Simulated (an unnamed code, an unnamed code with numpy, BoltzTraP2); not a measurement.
# BaTe: polar coupling, polarons and model mobilities

Wanted: Fröhlich constants, polaron energies and a first estimate of mobilities in BaTe. The cell was relaxed beforehand at this level; its volume lies 11.1 % over that of the starting entry.

Main program and level: unnamed code; DFT PBE, scalar-relativistic, plane waves, PAW.

This is a report of a sequence of runs, with most program output left out.

The database entry behind the starting cell differs from later determinations by our own check (about 2.5 % short), so it need not match the best structure at ambient conditions.

**1. Set-up**

Symmetry: Fm-3m, No. 225, cubic system. The conventional cell has a = 7.065 Å, b = 7.065 Å, c = 7.065 Å, α = 90.00°, β = 90.00°, γ = 90.00°. Nearest to Ba lie 6 Te at 3.53 Å. Nearest to Te lie 6 Ba at 3.53 Å. Farther neighbours and most contacts between anions are not listed.

**2. Tighter thresholds**

The runs that follow take small differences, which need a base closer to rest than an ordinary relaxation gives.

The input, input.yaml:

```yaml
crystal:
  lattice:
    - [0.0, 3.5322558747, 3.5322558747]
    - [3.5322558747, 0.0, 3.5322558747]
    - [3.5322558747, 3.5322558747, 0.0]
  atoms:
    - { symbol: Ba, position: [0.0, 0.0, 0.0] }
    - { symbol: Te, position: [0.5, 0.5, 0.5] }
kpoints:
  mp_grid: { grid: [8, 8, 8] }
hamiltonian:
  xc: pbe
scf:
  occupations: { method: fixed }
output:
  forces: true
  stress: true
  eigenvalues: true
relax:
  adjacent_minimum: "off"
  f_tol: 0.001
  max_steps: 60
  cell: { stress_tol: 0.01 }
```

Launch:

```sh
> dft run input.yaml --threads 2 --pin off --max-ram 5120MiB --backend cpu --events-out ev --progress --plain --runs-dir out
```

Elapsed: 3.6 s, on 2 threads of Arm Neoverse V2, shared host; peak memory 0.38 GiB.

Little changed from the start: no atom moved by 0.005 Å and no cell edge by 0.1 %.

This step gave:

| Quantity | Value |
| --- | --- |
| free energy | -12933.1381 eV |
| pressure | -2.28e-4 GPa |
| energy per atom | -6466.5690 eV |
| volume per atom | 44.07 Å³ |
| VBM k | 0, 0, 0 |
| CBM k | 0, -0.5, -0.5 |
| gap on the ground-state mesh | 1.655 eV |
| direct gap on the ground-state mesh | 2.009 eV |

**3. Curvature at the band edges**

Central differences along 13 directions give the curvature at each extremum. Two step lengths are used, which the caption names.

input.yaml, the sections that differ from step 2:

```yaml
scf:
  occupations: { method: gaussian, width: 0.01 }
  n_extra_bands: 8
output:
  eigenvalues: true
  eigenstates:
    kpoints:
      - [0.0, -0.5, -0.5]
      - [0.0, -0.495502592, -0.495502592]
      - [0.004497408, -0.5, -0.495502592]
      - [0.004497408, -0.495502592, -0.5]
      - [0.003180148, -0.496819852, -0.493639705]
      - [-0.003180148, -0.496819852, -0.5]
      - [0.003180148, -0.493639705, -0.496819852]
      - [-0.003180148, -0.5, -0.496819852]
      [... 98 more points cut here ...]
checkpoint:
  read: start.run
  write: ck
  compress: false
  write_wavefunctions: false
  write_every: 100000
# crystal, kpoints, hamiltonian: as in step 2
# relax: removed
```

It took 5.8 s on 2 threads; peak memory 0.36 GiB; 11 s of CPU time.

This step gave:

```yaml
gap: 1.655 eV
least_direct_gap_at_the_extrema: 2.009 eV
```

Principal masses from central differences at 0.008 and 0.03 1/Å; none where several bands meet, where no mass tensor could be fitted or where the gap at the point is too small for a parabola. Band extrema:

```csv
band,point,k1,k2,k3,valleys in the zone,degeneracy,E - E_VBM (eV),direct gap there (eV),m1 (m_e),m2 (m_e),m3 (m_e),DOS mass of one valley (m_e),conductivity mass (m_e),non-parabolicity (1/eV)
conduction,X,0,-0.5,-0.5,3,1,1.655,2.009,0.282,0.282,1.33,0.473,0.382,-
valence,Γ,0,0,0,1,3,0,2.871,-,-,-,-,-,-
```

The refined gap is 1.655 eV, within a few meV of the value on the ground-state mesh. The valence top is threefold here, which spin–orbit coupling would split.

**4. Deformation potentials**

Levels of different cells share no zero. Differences between bands need none; single edges are taken against the potential at the nuclei and a deep semicore band.

This step: DFT PBE, scalar-relativistic, plane waves, PAW (unnamed code with numpy post-processing).

This step gave:

| Property | Result |
| --- | --- |
| bulk modulus | 28.6 GPa |
| conduction volume potential | 1.285 eV, from the deepest semicore band |
| valence volume potential | -0.579 eV, from the deepest semicore band |
| C11 | 66.8 GPa |
| C12 | 9.6 GPa |
| C44 | 11.3 GPa |
| shear deformation potential b | -0.701 eV (Bir-Pikus, valence band at Γ) |
| shear deformation potential d | -1.843 eV (Bir-Pikus, valence band at Γ) |
| Ξu of the X valleys | 0.054 eV, Herring-Vogt Xi_u of that conduction valley |
| volume deformation potential of the gap | 1.864 eV, dE_gap/dlnV |
| pressure coefficient of the gap | -65.1 meV/GPa |

Central differences at +-0.005; hydro per unit volume strain; trig: xy = yz = xz; mean over a degenerate set; potential at the nuclei: smooth potential under a Gaussian of 0.2 Å, mean over atoms; neither reference gives absolute potentials. Deformation, by row:

```csv
strain,band,point,kx (Å⁻¹),ky (Å⁻¹),kz (Å⁻¹),"dE/d(strain), from the electrostatic potential at the nuclei (eV)",the same from the deepest semicore band (eV),lowest branch less the mean (eV),highest branch less the mean (eV)
hydro,conduction,X,-0.889,0,0,3.371,1.285,-,-
hydro,valence,Γ,0,0,0,1.507,-0.579,0,0
zz,conduction,X,-0.889,0,0,3.35,1.279,-,-
zz,conduction,X,0,0,-0.889,3.404,1.333,-,-
zz,valence,Γ,0,0,0,1.499,-0.572,-1.402,0.701
trig,conduction,X,-0.889,0,0,-0.01,-0.012,-,-
trig,valence,Γ,0,0,0,-0.002,-0.005,-6.386,3.193
```

One per cent more volume, by uniform scaling, moves the gap of 1.66 eV by +19 meV.

**5. Linear response at Γ**

Polar scattering is set by the two dielectric constants and the longitudinal optical modes, which linear response at the zone centre gives.

This step: DFT PBE, scalar-relativistic, plane waves, PAW (unnamed code).

input.yaml, the sections that differ from step 3:

```yaml
scf:
  occupations: { method: fixed }
output:
  eigenvalues: true
phonons:
  method: dfpt
  dielectric: true
  rigid_motions: translations
# crystal, kpoints, hamiltonian: as in step 3
# checkpoint: removed
```

Wall time 48 s (2 threads); peak memory 0.68 GiB.

This step gave:

* CBM k: -0.5, 0, -0.5
* Γ frequencies: 0, 0, 0, 88.26, 88.26, 88.26 cm⁻¹ (negative: imaginary), no LO-TO term
* point group: m-3m

ε∞:

```
5.90 0.00 0.00
0.00 5.90 0.00
0.00 0.00 5.90
```

ε₀ (ions relaxed, fixed cell):

```
13.13  0.00  0.00
 0.00 13.13  0.00
 0.00  0.00 13.13
```

Born charge (rows field, columns displacement) (e), principal values of the symmetric part by kind of site:

```csv
atom,atoms with these values,low,middle,high,mean
Ba1,1,2.58,2.58,2.58,2.58
Te2,1,-2.58,-2.58,-2.58,-2.58
```

In full for Te2:

```
-2.58  0.00  0.00
 0.00 -2.58  0.00
 0.00  0.00 -2.58
```

Transverse modes. Lines of the infrared spectrum (strongest = 100):

```csv
position (cm⁻¹),label,"IR intensity ((D/A)^2/amu), degenerate modes summed, relative"
88,T1u,100
```

No LO-TO term; unit eigenvectors of the mass-weighted matrix. The modes at Γ (shares of kinetic energy by element, %):

```csv
mode,frequency (cm⁻¹),symmetry,Ba %,Te %
1,0.0,T1u,52,48
2,0.0,T1u,52,48
3,0.0,T1u,52,48
4,88.3,T1u,48,52
5,88.3,T1u,48,52
6,88.3,T1u,48,52
```

Displacements in mode 4 (88.3 cm⁻¹), the largest set to 1:
```
Ba1  0.00  0.00 -0.93
Te2  0.00  0.00  1.00
```

The ions raise the dielectric constant from 5.90 to 13.1, as means over the axes. At Γ itself the modes leave out the LO-TO term; with it the longitudinal polar modes lie above their transverse partners.

**6. Models fed with these numbers**

The masses and dielectric data now enter closed formulas: Feynman's polaron for polar coupling, and, with the potentials and the stiffness, relaxation times for acoustic, polar and impurity scattering.

This step: DFT PBE, scalar-relativistic, plane waves, PAW (unnamed code with numpy post-processing).

Numbers from this step:

```yaml
electron_hydrogenic_level: 30.2 meV, effective-mass donor or acceptor, conductivity mass and static constant
electron_bohr_radius: 18.2 Å
hole_hydrogenic_level: 53.3 meV, effective-mass donor or acceptor, conductivity mass and static constant
hole_bohr_radius: 10.3 Å
froehlich_estimate_of_the_gap_shift: -67.3 meV, zero-point, weak-coupling estimate
wannier_exciton_binding: 95.4, 19.3 meV, with eps_inf and with eps_static
```

Parabolic valleys; elastic rates added, polar scattering with in-scattering (Rode's ladder). Holes at 300 K, model:

```csv
n = N_ionised (cm^-3),mobility (cm²/Vs),|S| (uV/K),conductivity (S/cm),power factor (uW/cm K²)
1.00e15,28.7,1158,0.0046,0.00616
1.00e16,28.6,959,0.0459,0.0422
1.00e17,28.3,762,0.454,0.264
1.00e18,27.2,568,4.35,1.4
1.00e19,25.1,375,40.3,5.67
1.00e20,25.7,185,412,14.1
```

Isotropic Froehlich model, one effective LO mode; binding, v, w, mass and radius near 0 K, while the mobility takes v and w at 300 K. Polarons, by row:

```csv
carrier,Froehlich alpha,alpha hw (meV),Feynman binding energy (meV),v,w,model mass v²/w² (band masses),radius (Å),Hellwarth mobility at 300 K (cm²/Vs)
electron,1.85,30.2,31.2,3.18,2.69,1.39,40.7,44.8
hole,2.27,37.1,38.5,3.24,2.63,1.52,29.7,19.3
```

300 K, model. The mobility, hole, mobility by carriers:

```csv
carriers (cm^-3),"mobility, hole, mobility (cm²/Vs)"
1.0e15,28.7
1.0e16,28.6
1.0e17,28.3
1.0e18,27.2
1.0e19,25.1
1.0e20,25.7
```

Models at n = N_ionised = 1e16 cm^-3; no intervalley or optical deformation scattering. Electron mobility, Hellwarth polaron against temperature:

```csv
temperature (K),"electron mobility, Hellwarth polaron (cm²/Vs)"
100,114
150,72.6
200,57.7
300,44.8
400,38.5
500,34.6
700,29.6
```

Models at n = N_ionised = 1e16 cm^-3; no intervalley or optical deformation scattering. Table of hole mobility by temperature; values in cm²/Vs:

```csv
temperature (K),Hellwarth polaron,acoustic,polar optical,impurity,total
100,47.6,1.2e5,123,11400,117
150,30.6,67000,57.5,18500,56.6
200,24.5,43500,40.3,26400,40
300,19.3,23700,28.7,43700,28.6
400,16.7,15400,24.1,63000,24
500,15.1,11000,21.3,83900,21.2
700,13.1,6650,17.9,1.3e5,17.9
```

Formulas: α = (e²/4πε₀ħ)(1/ε∞ − 1/ε₀)√(m/2ħω) with the density-of-states mass of one valley; Feynman's variational v and w at temperature (Ōsaka), with Hellwarth's mobility on the conductivity mass; acoustic rate ∝ D² kT g(E)/C; Brooks–Herring impurities; elastic rates added at each energy, and the polar term solved with its in-scattering on Rode's ladder of energies E ± ħω; hydrogenic level 13.6 eV · m/ε₀² on the conductivity mass. The relaxation-time rows were computed again from the same inputs, since a first pass had left out the in-scattering and read low.

The models took:

| Property | Result |
| --- | --- |
| masses from | DFT PBE, scalar-relativistic, plane waves, PAW  |
| coupling from | DFT PBE, scalar-relativistic, plane waves, PAW  |
| ε∞ | 5.901  |
| ε static | 13.13  |
| LO energy | 16.32 meV, effective (Hellwarth-Biaggio B) |
| longitudinal modulus | 52.9 GPa |
| potential reference | deepest semicore band  |
| electron DOS mass | 0.473 m_e, one valley and band |
| electron conductivity mass | 0.382 m_e |
| electron valleys or bands | 3  |
| hole DOS mass | 0.712 m_e, one valley and band |
| hole conductivity mass | 0.675 m_e |
| hole valleys or bands | 3  |
| hole deformation potential | 0.58 eV (0.5 at least) |

**7. Results**

| Item | Value |
| --- | --- |
| electron polaron | α = 1.85, binding 31.2 meV, Hellwarth mobility (polar modes) 44.8 cm²/Vs at 300 K |
| hole polaron | α = 2.27, binding 38.5 meV, Hellwarth mobility (polar modes) 19.3 cm²/Vs at 300 K |
| hole mobility, model, 300 K, 1e17 cm⁻³ | 28.3 cm²/Vs |
| electron hydrogenic level | 30.2 meV, effective-mass donor or acceptor, conductivity mass and static constant |
| electron bohr radius | 18.2 Å |
| hole hydrogenic level | 53.3 meV, effective-mass donor or acceptor, conductivity mass and static constant |
| hole bohr radius | 10.3 Å |
| Fröhlich estimate of the gap shift | -67.3 meV, zero-point, weak-coupling estimate |
| Wannier exciton binding | 95.4, 19.3 meV, with eps_inf and with eps_static |

The relaxation-time mobilities include in-scattering, computed again from the inputs after a first pass without it. Both carriers couple with intermediate strength, and form large polarons of raised mass. No relaxation-time mobility is given for the electron: the model takes no shear part into its acoustic potential for this edge. The continuum model cannot tell whether a carrier traps itself on a few atoms, as holes do in many halides and oxides. Two models stand side by side: the polaron model dresses the carrier and counts polar modes alone, while the relaxation-time model keeps the bare mass and adds acoustic and impurity scattering, so their mobilities need not agree. Hellwarth's formula also reads low where kT is well under the phonon energy, by about 3kT/2ħω. For holes at 300 K and 1e16 cm⁻³ the polar optical scattering limits the model's mobility. These are closed-form models on parabolic, isotropic bands, good for trends. They leave out intervalley, optical deformation and piezoelectric scattering, so where polar coupling is weak the mobilities can be several times too high, for holes up to ten times. Semilocal functionals usually give gaps that are too small, and light masses that are too light along with them. Spin–orbit coupling is left out, which can shift and split bands of the heavier elements.

[Launcher and loader lines and one remark on files are left out of these logs.]

[Logs are printed without paths, hosts, clocks, repeated set-up lines and the standing remarks that a program may print on its own settings, such as how far it seeks lower states.]

[Hosts, paths, dates, database ids (printed as entryN), source tags and the programs' standing remarks are cut or masked in the printed files.]
